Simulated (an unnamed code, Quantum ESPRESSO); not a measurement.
# GaSb (F-43m): electron–phonon coupling with Quantum ESPRESSO

Aim: mode couplings and λ of GaSb (F-43m) by double-delta sums in Quantum ESPRESSO.

Program: the unnamed code and Quantum ESPRESSO 7.5. Level of theory: DFT PBE, scalar-relativistic, plane waves, PAW, in the first sound run; inputs show where later runs differ. Results are calculated unless marked as measured.

### 1. The structure

It takes space group F-43m (No. 216, cubic). The conventional cell has a = 6.118 Å, b = 6.118 Å, c = 6.118 Å, α = 90.00°, β = 90.00°, γ = 90.00°. Nearest to Ga lie 4 Sb at 2.65 Å. Sb has 4 Ga at 2.65 Å nearest. Farther neighbours are not listed.

### 2. Relaxation

Lattice constant and positions set the bands and the force constants, so the cell is relaxed first.

File input.yaml:

```yaml
crystal:
  lattice:
    - [0.0, 3.059, 3.059]
    - [3.059, 0.0, 3.059]
    - [3.059, 3.059, 0.0]
  atoms:
    - { symbol: Ga, position: [0.0, 0.0, 0.0] }
    - { symbol: Sb, position: [0.25, 0.25, 0.25] }
kpoints:
  mp_grid: { grid: [8, 8, 8] }
hamiltonian:
  xc: pbe
scf:
  occupations: { method: gaussian, width: 0.1 }
output:
  forces: true
  stress: true
  eigenvalues: true
relax:
  adjacent_minimum: "off"
  f_tol: 0.005
  max_steps: 80
  cell: { stress_tol: 0.05 }
```

Run with:

```
$ dft run input.yaml --threads 4 --pin off --max-ram 8192MiB --backend cpu --events-out ev --progress --plain --runs-dir out
```

Numbers of over 12 decimals in the logs are rounded to 6 here.

Log:

```text
[the first part of the log is left out]
  E_hartree    = 1826.260534
  E_xc         = -206.844724
  E_vxc        = -153.303910  (∫ρ·V_xc dr)
  E_paw        = -6564.711164  (= ΣΔE_a)
  E_vpaw       = -906.766171  (= ΣTr[D̂ρ^β])
  E_aug_tail   = -0.000121  (compensation charges beyond the density's cutoff)
  E_ewald      = -2455.155133
  E_smearing   = -0.000303  (= −TS)
  E_closure    = -0.000000  (closes the sum)
  Σ components = -10267.833731   (vs F -10267.833731, Δ=0.00e0)
--- Forces (eV/Å), atoms counted from 1 ---
  atom   1  Ga     0.00000000    -0.00000000    -0.00000000
  atom   2  Sb     0.00000000     0.00000000     0.00000000
  max |Σ_I F_I| component: 2.89e-17 eV/Å
--- Stress (GPa, compression-positive) ---
       -0.001711       0.000000       0.000000
        0.000000      -0.001711       0.000000
        0.000000       0.000000      -0.001711
  P = ⅓ Tr σ = -0.0017 GPa (-0.017 kbar)
--- Band table (eV; the first three rows and the last of 29) ---
  k-point 0: bands = ["-21.5779", "-21.5779", "-21.5779", "-21.5622", "-21.5622", "-7.8042", "-7.8042", "-7.8042", "-7.7618", "-7.7618", "-4.0474", "6.8198", "7.1132", "7.1132", "7.1132", "9.9104", "9.9104", "9.9104"]
  k-point 1: bands = ["-21.5778", "-21.5776", "-21.5776", "-21.5621", "-21.5621", "-7.8077", "-7.8026", "-7.8026", "-7.7620", "-7.7620", "-3.8966", "5.0613", "6.8806", "6.8806", "7.9794", "10.2347", "10.2347", "10.4650"]
  k-point 2: bands = ["-21.5777", "-21.5768", "-21.5768", "-21.5619", "-21.5619", "-7.8160", "-7.7990", "-7.7990", "-7.7622", "-7.7622", "-3.4690", "3.1650", "6.4619", "6.4619", "7.8117", "10.7355", "10.7355", "12.1190"]
  k-point 28: bands = ["-21.5774", "-21.5760", "-21.5731", "-21.5625", "-21.5606", "-7.8376", "-7.7888", "-7.7845", "-7.7666", "-7.7621", "-1.7478", "0.6404", "3.9822", "4.1970", "10.6269", "11.4194", "11.4284", "11.8886"]
--- Relaxed structure (4 steps of the walk, 4 accepted, 2 SCFs on fresh bases) ---
  F+E_penalty+E_count = -10267.83373110 eV   max|allowed force component| = 4.568e-17 eV/Å   (the final SCF, on the basis selected at the relaxed cell)
  cell:  # Å, volume = 60.0038 Å³
    - [0, 3.107298, 3.107298]
    - [3.107298, 0, 3.107298]
    - [3.107298, 3.107298, 0]
  atoms:
    - { symbol: Ga, position: [0, 0, 0] }
    - { symbol: Sb, position: [0.250000, 0.250000, 0.250000] }
```

Wall time 5.9 s (4 threads of Arm Neoverse V1, shared host); peak memory 0.39 GiB.

The steps of the relaxation:

```
step  energy less that of the first step (eV)  largest force component (eV/Å)  pressure (GPa)  volume (Å³)
   1                                   0.0000                          0.0000            2.33        57.25
   2                                  -0.0173                          0.0000           -0.54        60.76
   3                                  -0.0187                          0.0000           -0.04        60.07
   4                                  -0.0193                          0.0000           -0.05        60.07
   5                                  -0.0193                          0.0000            0.00        60.00
   6                                  -0.0193                          0.0000            0.00        60.00
```

The log counts 2 steps on a newly chosen plane-wave basis, not all of them marked here; energy and pressure can jump at such steps.

```
conventional cell, symmetrised  before  after  change
                         a (Å)   6.118  6.215  +1.6 %
                         b (Å)   6.118  6.215  +1.6 %
                         c (Å)   6.118  6.215  +1.6 %
              volume (Å³/atom)   28.62  30.00  +4.8 %
```

Final coordinates:

```
Ga Sb
1.0
     0.00000    3.10730    3.10730
     3.10730    0.00000    3.10730
     3.10730    3.10730    0.00000
Ga Sb
1 1
Direct
  0.00000 0.00000 0.00000
  0.25000 0.25000 0.25000
```

This step gave:

```
gap by band count : 3.55e-15 eV
pressure          : -0.001711 GPa
volume per atom   : 30.00 Å³
metallic on mesh  : yes
gap on the k-mesh : 0 eV
```

The largest force is now zero by symmetry and the largest stress component 0.0017 GPa.

### 3. Second program, ground state

ph.x needs a tightly converged ground state on the same k mesh; the cell is that of the step before.

This step: DFT PBE, scalar-relativistic, plane waves, GBRV ultrasoft pseudopotentials (Quantum ESPRESSO 7.5).

File pw.in:

```
 &control
    calculation='scf',
    prefix='x',
    outdir='./tmp',
    pseudo_dir='./pseudo',
    tprnfor=.true.,
    tstress=.true.,
 /
 &system
    ibrav=0,
    nat=2,
    ntyp=2,
    ecutwfc=52.0,
    ecutrho=416.0,
    occupations='smearing',
    smearing='fd',
    degauss=0.00734986,
    nbnd=27,
 /
 &electrons
    conv_thr=1.0d-11,
    mixing_beta=0.5,
 /
ATOMIC_SPECIES
 Ga     69.7230  Ga.upf
 Sb    121.7600  Sb.upf
CELL_PARAMETERS angstrom
     0.000000000    3.107298004    3.107298004
     3.107298004    0.000000000    3.107298004
     3.107298004    3.107298004    0.000000000
ATOMIC_POSITIONS crystal
 Ga     0.000000000   0.000000000   0.000000000
 Sb     0.250000000   0.250000000   0.250000000
K_POINTS automatic
 6 6 6 0 0 0
```

Run with:

```
$ OMP_NUM_THREADS=1 mpirun -n 4 pw.x -nk 4 -in pw.in > pw.x.log
```

Log:

```text
Program PWSCF v.7.5

     This program is part of the open-source Quantum ESPRESSO suite
     for quantum simulation of materials; please cite
         "P. Giannozzi et al., J. Phys.:Condens. Matter 21 395502 (2009);
         "P. Giannozzi et al., J. Phys.:Condens. Matter 29 465901 (2017);
         "P. Giannozzi et al., J. Chem. Phys. 152 154105 (2020);
     in publications or presentations arising from this work. More details at

     Message from routine setup:
     using ibrav=0 with symmetry is DISCOURAGED, use correct ibrav instead

     G-vector sticks info
     --------------------
     sticks:   dense  smooth     PW     G-vecs:    dense   smooth      PW
     Sum        1969     979    301                58071    20395    3383

     Using Slab Decomposition

     bravais-lattice index     =            0
     lattice parameter (alat)  =       8.3042  a.u.
     unit-cell volume          =     404.9257 (a.u.)^3
     number of atoms/cell      =            2
     number of atomic types    =            2
     number of electrons       =        34.00
     number of Kohn-Sham states=           27
     kinetic-energy cutoff     =      52.0000  Ry
     charge density cutoff     =     416.0000  Ry
     scf convergence threshold =      1.0E-11
     mixing beta               =       0.5000
     number of iterations used =            8  plain     mixing
     Exchange-correlation=  SLA  PW   PBX  PBC
                           (   1   4   3   4   0   0   0)

     celldm(1)=   8.304180  celldm(2)=   0.000000  celldm(3)=   0.000000
     celldm(4)=   0.000000  celldm(5)=   0.000000  celldm(6)=   0.000000

     crystal axes: (cart. coord. in units of alat)
               a(1) = (   0.000000   0.707107   0.707107 )
               a(2) = (   0.707107   0.000000   0.707107 )
               a(3) = (   0.707107   0.707107   0.000000 )

     reciprocal axes: (cart. coord. in units 2 pi/alat)
               b(1) = ( -0.707107  0.707107  0.707107 )
               b(2) = (  0.707107 -0.707107  0.707107 )
               b(3) = (  0.707107  0.707107 -0.707107 )

     PseudoPot. # 1 for Ga read from file:
     ./pseudo/Ga.upf
     Pseudo is Ultrasoft + core correction, Zval = 19.0
     Using radial grid of  871 points,  6 beta functions with:
                l(1) =   0
                l(2) =   0
                l(3) =   1
                l(4) =   1
                l(5) =   2
                l(6) =   2
     Q(r) pseudized with  8 coefficients,  rinner =    1.250   1.250   1.250
                                                       1.250   1.250

     PseudoPot. # 2 for Sb read from file:
     ./pseudo/Sb.upf
     Pseudo is Ultrasoft + core correction, Zval = 15.0
     Using radial grid of  891 points,  6 beta functions with:
                l(1) =   0
                l(2) =   0
                l(3) =   1
                l(4) =   1
                l(5) =   2
                l(6) =   2
     Q(r) pseudized with  8 coefficients,  rinner =    1.350   1.350   1.350
                                                       1.350   1.350

     atomic species   valence    mass     pseudopotential
     Ga               19.00    69.72300     Ga( 1.00)
     Sb               15.00   121.76000     Sb( 1.00)

     24 Sym. Ops. (no inversion) found

   Cartesian axes

     site n.     atom                  positions (alat units)
         1        Ga     tau(   1) = (   0.0000000   0.0000000   0.0000000  )
         2        Sb     tau(   2) = (   0.3535534   0.3535534   0.3535534  )

     number of k points=    16  Fermi-Dirac smearing, width (Ry)=  0.0073
                       cart. coord. in units 2pi/alat
        k(    1) = (   0.0000000   0.0000000   0.0000000), wk =   0.0092593
        k(    2) = (   0.1178511   0.1178511  -0.1178511), wk =   0.0740741
        k(    3) = (   0.2357023   0.2357023  -0.2357023), wk =   0.0740741
        k(    4) = (  -0.3535534  -0.3535534   0.3535534), wk =   0.0370370
        k(    5) = (   0.2357023   0.0000000  -0.0000000), wk =   0.0555556
        k(    6) = (   0.3535534   0.1178511  -0.1178511), wk =   0.2222222
        k(    7) = (  -0.2357023  -0.4714045   0.4714045), wk =   0.2222222
        k(    8) = (  -0.1178511  -0.3535534   0.3535534), wk =   0.2222222
        k(    9) = (   0.0000000  -0.2357023   0.2357023), wk =   0.1111111
        k(   10) = (   0.4714045   0.0000000  -0.0000000), wk =   0.0555556
        k(   11) = (  -0.1178511  -0.5892557   0.5892557), wk =   0.2222222
        k(   12) = (  -0.0000000  -0.4714045   0.4714045), wk =   0.1111111
        k(   13) = (  -0.7071068   0.0000000   0.0000000), wk =   0.0277778
        k(   14) = (  -0.2357023  -0.4714045   0.7071068), wk =   0.2222222
        k(   15) = (  -0.1178511  -0.3535534   0.5892557), wk =   0.2222222
        k(   16) = (  -0.7071068   0.2357023   0.0000000), wk =   0.1111111

     Dense  grid:    58071 G-vectors     FFT dimensions: (  54,  54,  54)

     Smooth grid:    20395 G-vectors     FFT dimensions: (  40,  40,  40)

     Initial potential from superposition of free atoms

     starting charge      32.0000, renormalised to      34.0000
     Starting wfcs are   21 randomized atomic wfcs +    6 random wfcs

     Self-consistent Calculation

     iteration #  1     ecut=    52.00 Ry     beta= 0.50
     Davidson diagonalization with overlap
     ethr =  1.00E-02,  avg # of iterations =  5.9

     total energy              =    -578.83447047 Ry
     estimated scf accuracy    <      35.54765365 Ry

     iteration #  2     ecut=    52.00 Ry     beta= 0.50
     Davidson diagonalization with overlap
     ethr =  1.00E-02,  avg # of iterations =  2.9

     total energy              =    -599.77850901 Ry
     estimated scf accuracy    <      20.30665946 Ry

     iteration #  3     ecut=    52.00 Ry     beta= 0.50
     Davidson diagonalization with overlap
     ethr =  1.00E-02,  avg # of iterations =  2.0

     total energy              =    -600.56741852 Ry
     estimated scf accuracy    <       3.06052047 Ry

     iteration #  4     ecut=    52.00 Ry     beta= 0.50
     Davidson diagonalization with overlap
     ethr =  9.00E-03,  avg # of iterations =  1.0

     total energy              =    -600.16047240 Ry
     estimated scf accuracy    <       0.95484252 Ry

     iteration #  5     ecut=    52.00 Ry     beta= 0.50
     Davidson diagonalization with overlap
     ethr =  2.81E-03,  avg # of iterations =  2.0

     total energy              =    -600.34009949 Ry
     estimated scf accuracy    <       0.01819686 Ry

     iteration #  6     ecut=    52.00 Ry     beta= 0.50
     Davidson diagonalization with overlap
     ethr =  5.35E-05,  avg # of iterations =  4.4

     total energy              =    -600.30600879 Ry
     estimated scf accuracy    <       0.07440705 Ry

     iteration #  7     ecut=    52.00 Ry     beta= 0.50
     Davidson diagonalization with overlap
     ethr =  5.35E-05,  avg # of iterations =  2.0

     total energy              =    -600.31809888 Ry
     estimated scf accuracy    <       0.00090808 Ry

     iteration #  8     ecut=    52.00 Ry     beta= 0.50
     Davidson diagonalization with overlap
     ethr =  2.67E-06,  avg # of iterations =  4.1

     total energy              =    -600.31848095 Ry
     estimated scf accuracy    <       0.00031032 Ry

     iteration #  9     ecut=    52.00 Ry     beta= 0.50
     Davidson diagonalization with overlap
     ethr =  9.13E-07,  avg # of iterations =  2.0

     total energy              =    -600.31852286 Ry
     estimated scf accuracy    <       0.00000896 Ry

     iteration # 10     ecut=    52.00 Ry     beta= 0.50
     Davidson diagonalization with overlap
     ethr =  2.63E-08,  avg # of iterations =  3.2

     total energy              =    -600.31852578 Ry
     estimated scf accuracy    <       0.00000008 Ry

     iteration # 11     ecut=    52.00 Ry     beta= 0.50
     Davidson diagonalization with overlap
     ethr =  2.47E-10,  avg # of iterations =  3.4

     total energy              =    -600.31852590 Ry
     estimated scf accuracy    <          2.2E-09 Ry

     iteration # 12     ecut=    52.00 Ry     beta= 0.50
     Davidson diagonalization with overlap
     ethr =  6.59E-12,  avg # of iterations =  2.8

     total energy              =    -600.31852590 Ry
     estimated scf accuracy    <          4.3E-10 Ry

     iteration # 13     ecut=    52.00 Ry     beta= 0.50
     Davidson diagonalization with overlap
     ethr =  1.25E-12,  avg # of iterations =  2.6

     total energy              =    -600.31852590 Ry
     estimated scf accuracy    <          2.5E-10 Ry

     iteration # 14     ecut=    52.00 Ry     beta= 0.50
     Davidson diagonalization with overlap
     ethr =  7.27E-13,  avg # of iterations =  2.0

     total energy              =    -600.31852590 Ry
     estimated scf accuracy    <          7.0E-11 Ry

     iteration # 15     ecut=    52.00 Ry     beta= 0.50
     Davidson diagonalization with overlap
     ethr =  2.07E-13,  avg # of iterations =  2.0

     End of self-consistent calculation

          k = 0.0000 0.0000 0.0000 (  2637 PWs)   bands (ev):

   -86.8729 -86.8729 -86.8729 -21.0712 -21.0712 -21.0712 -21.0563 -21.0563
    -7.2397  -7.2397  -7.2397  -7.1968  -7.1968  -3.5238   7.3468   7.6386
     7.6386   7.6386  10.4428  10.4428  10.4428  13.4299  16.2921  16.2921
    17.1549  17.1549  17.1549

          k = 0.1179 0.1179-0.1179 (  2583 PWs)   bands (ev):

   -86.8728 -86.8728 -86.8728 -21.0711 -21.0706 -21.0706 -21.0561 -21.0561
    -7.2457  -7.2370  -7.2370  -7.1971  -7.1971  -3.2581   4.9332   7.2678
     7.2678   8.5141  10.9535  10.9535  11.4741  14.6366  15.3044  15.3044
    16.5284  19.2072  19.2072

          k = 0.2357 0.2357-0.2357 (  2551 PWs)   bands (ev):

   -86.8728 -86.8728 -86.8728 -21.0708 -21.0695 -21.0695 -21.0557 -21.0557
    -7.2575  -7.2322  -7.2322  -7.1972  -7.1972  -2.5559   2.6091   6.7581
     6.7581   8.1390  11.4042  11.4042  13.9105  14.6717  15.7743  15.7743
    18.5317  21.4267  21.4267

          k =-0.3536-0.3536 0.3536 (  2536 PWs)   bands (ev):

   -86.8728 -86.8728 -86.8728 -21.0708 -21.0690 -21.0690 -21.0555 -21.0555
    -7.2632  -7.2301  -7.2301  -7.1968  -7.1968  -2.0159   1.5027   6.5610
     6.5610   7.9546  11.4027  11.4027  14.1716  16.7162  17.4932  17.4932
    17.5045  18.7696  18.7696

          k = 0.2357 0.0000-0.0000 (  2593 PWs)   bands (ev):

   -86.8729 -86.8729 -86.8729 -21.0718 -21.0700 -21.0700 -21.0566 -21.0556
    -7.2505  -7.2343  -7.2343  -7.1989  -7.1962  -3.1672   4.8516   6.6922
     6.6922   9.2720  10.1818  11.8605  11.8605  14.0160  15.1304  16.6598
    17.9354  17.9354  18.7803

          k = 0.3536 0.1179-0.1179 (  2567 PWs)   bands (ev):

   -86.8728 -86.8728 -86.8728 -21.0718 -21.0691 -21.0689 -21.0566 -21.0551
[...]
18.2312  20.2797  21.3760

          k =-0.2357-0.4714 0.4714 (  2554 PWs)   bands (ev):

[...]
18.1136  19.1652  21.8977

          k =-0.1179-0.3536 0.3536 (  2562 PWs)   bands (ev):

[...]
18.8383  20.3884  21.8886

          k = 0.0000-0.2357 0.2357 (  2577 PWs)   bands (ev):

[...]
18.1647  19.0076  21.3450

          k = 0.4714 0.0000-0.0000 (  2562 PWs)   bands (ev):

[...]
20.2697  20.2697  20.8147

          k =-0.1179-0.5893 0.5893 (  2562 PWs)   bands (ev):

[...]
19.6805  19.7269  21.8153

          k =-0.0000-0.4714 0.4714 (  2556 PWs)   bands (ev):

[...]
19.6511  21.4035  22.3287

          k =-0.7071 0.0000 0.0000 (  2538 PWs)   bands (ev):

[...]
19.0374  19.5761  19.6903

          k =-0.2357-0.4714 0.7071 (  2567 PWs)   bands (ev):

[...]
-7.2679  -7.2264  -7.2243  -7.2014  -7.1961  -1.9582   2.0561   4.7781
     5.7770  10.1736  10.7920  11.9091  14.0553  15.8769  16.5861  18.4913
    19.0009  19.8193  21.7620

          k =-0.1179-0.3536 0.5893 (  2572 PWs)   bands (ev):

   -86.8729 -86.8728 -86.8728 -21.0707 -21.0693 -21.0671 -21.0563 -21.0549
    -7.2707  -7.2256  -7.2222  -7.2007  -7.1971  -1.4821   1.3877   4.4015
     5.4372  10.3621  11.2875  12.9277  13.4668  15.0145  17.9565  18.2543
    18.5854  21.7176  22.2063

          k =-0.7071 0.2357 0.0000 (  2568 PWs)   bands (ev):

   -86.8729 -86.8728 -86.8728 -21.0720 -21.0681 -21.0664 -21.0569 -21.0544
    -7.2748  -7.2224  -7.2193  -7.2034  -7.1960  -1.2309   1.1314   4.6627
     4.8326  10.1601  10.4905  13.6085  13.6385  17.2820  17.6132  18.8596
    19.0490  22.1379  22.1498

     the Fermi energy is     7.6954 ev

!    total energy              =    -600.31852590 Ry
     estimated scf accuracy    <          4.2E-13 Ry
     smearing contrib. (-TS)   =      -0.00034663 Ry
     internal energy E=F+TS    =    -600.31817927 Ry

     The total energy is F=E-TS. E is the sum of the following terms:
     one-electron contribution =    -505.29364055 Ry
     hartree contribution      =     265.23668317 Ry
     xc contribution           =     -92.56166328 Ry
     ewald contribution        =    -267.69955861 Ry

     convergence has been achieved in  15 iterations

     Forces acting on atoms (cartesian axes, Ry/au):

     atom    1 type  1   force =    -0.00000000    0.00000000    0.00000000
     atom    2 type  2   force =     0.00000000    0.00000000    0.00000000

     Total force =     0.000000     Total SCF correction =     0.000000

     Computing stress (Cartesian axis) and pressure

          total   stress  (Ry/bohr**3)                   (kbar)     P=        0.39
   0.00000266  -0.00000000  -0.00000000            0.39       -0.00       -0.00
  -0.00000000   0.00000266  -0.00000000           -0.00        0.39       -0.00
  -0.00000000  -0.00000000   0.00000266           -0.00       -0.00        0.39

     Writing all to output data dir ./tmp/x.save/ :
     XML data file, charge density, pseudopotentials, collected wavefunctions

   JOB DONE.
```

Numbers from this step:

* pressure: 0.039 GPa

With these potentials, mesh and smearing the cell is at 0.039 GPa.

(Continued in part 2 of 4.)

[Logs are printed without paths, hosts, clocks, repeated set-up lines and the standing remarks that a program may print on its own settings, such as how far it seeks lower states.]

[Hosts, paths, dates, database ids (printed as entryN), source tags and the programs' standing remarks are cut or masked in the printed files.]
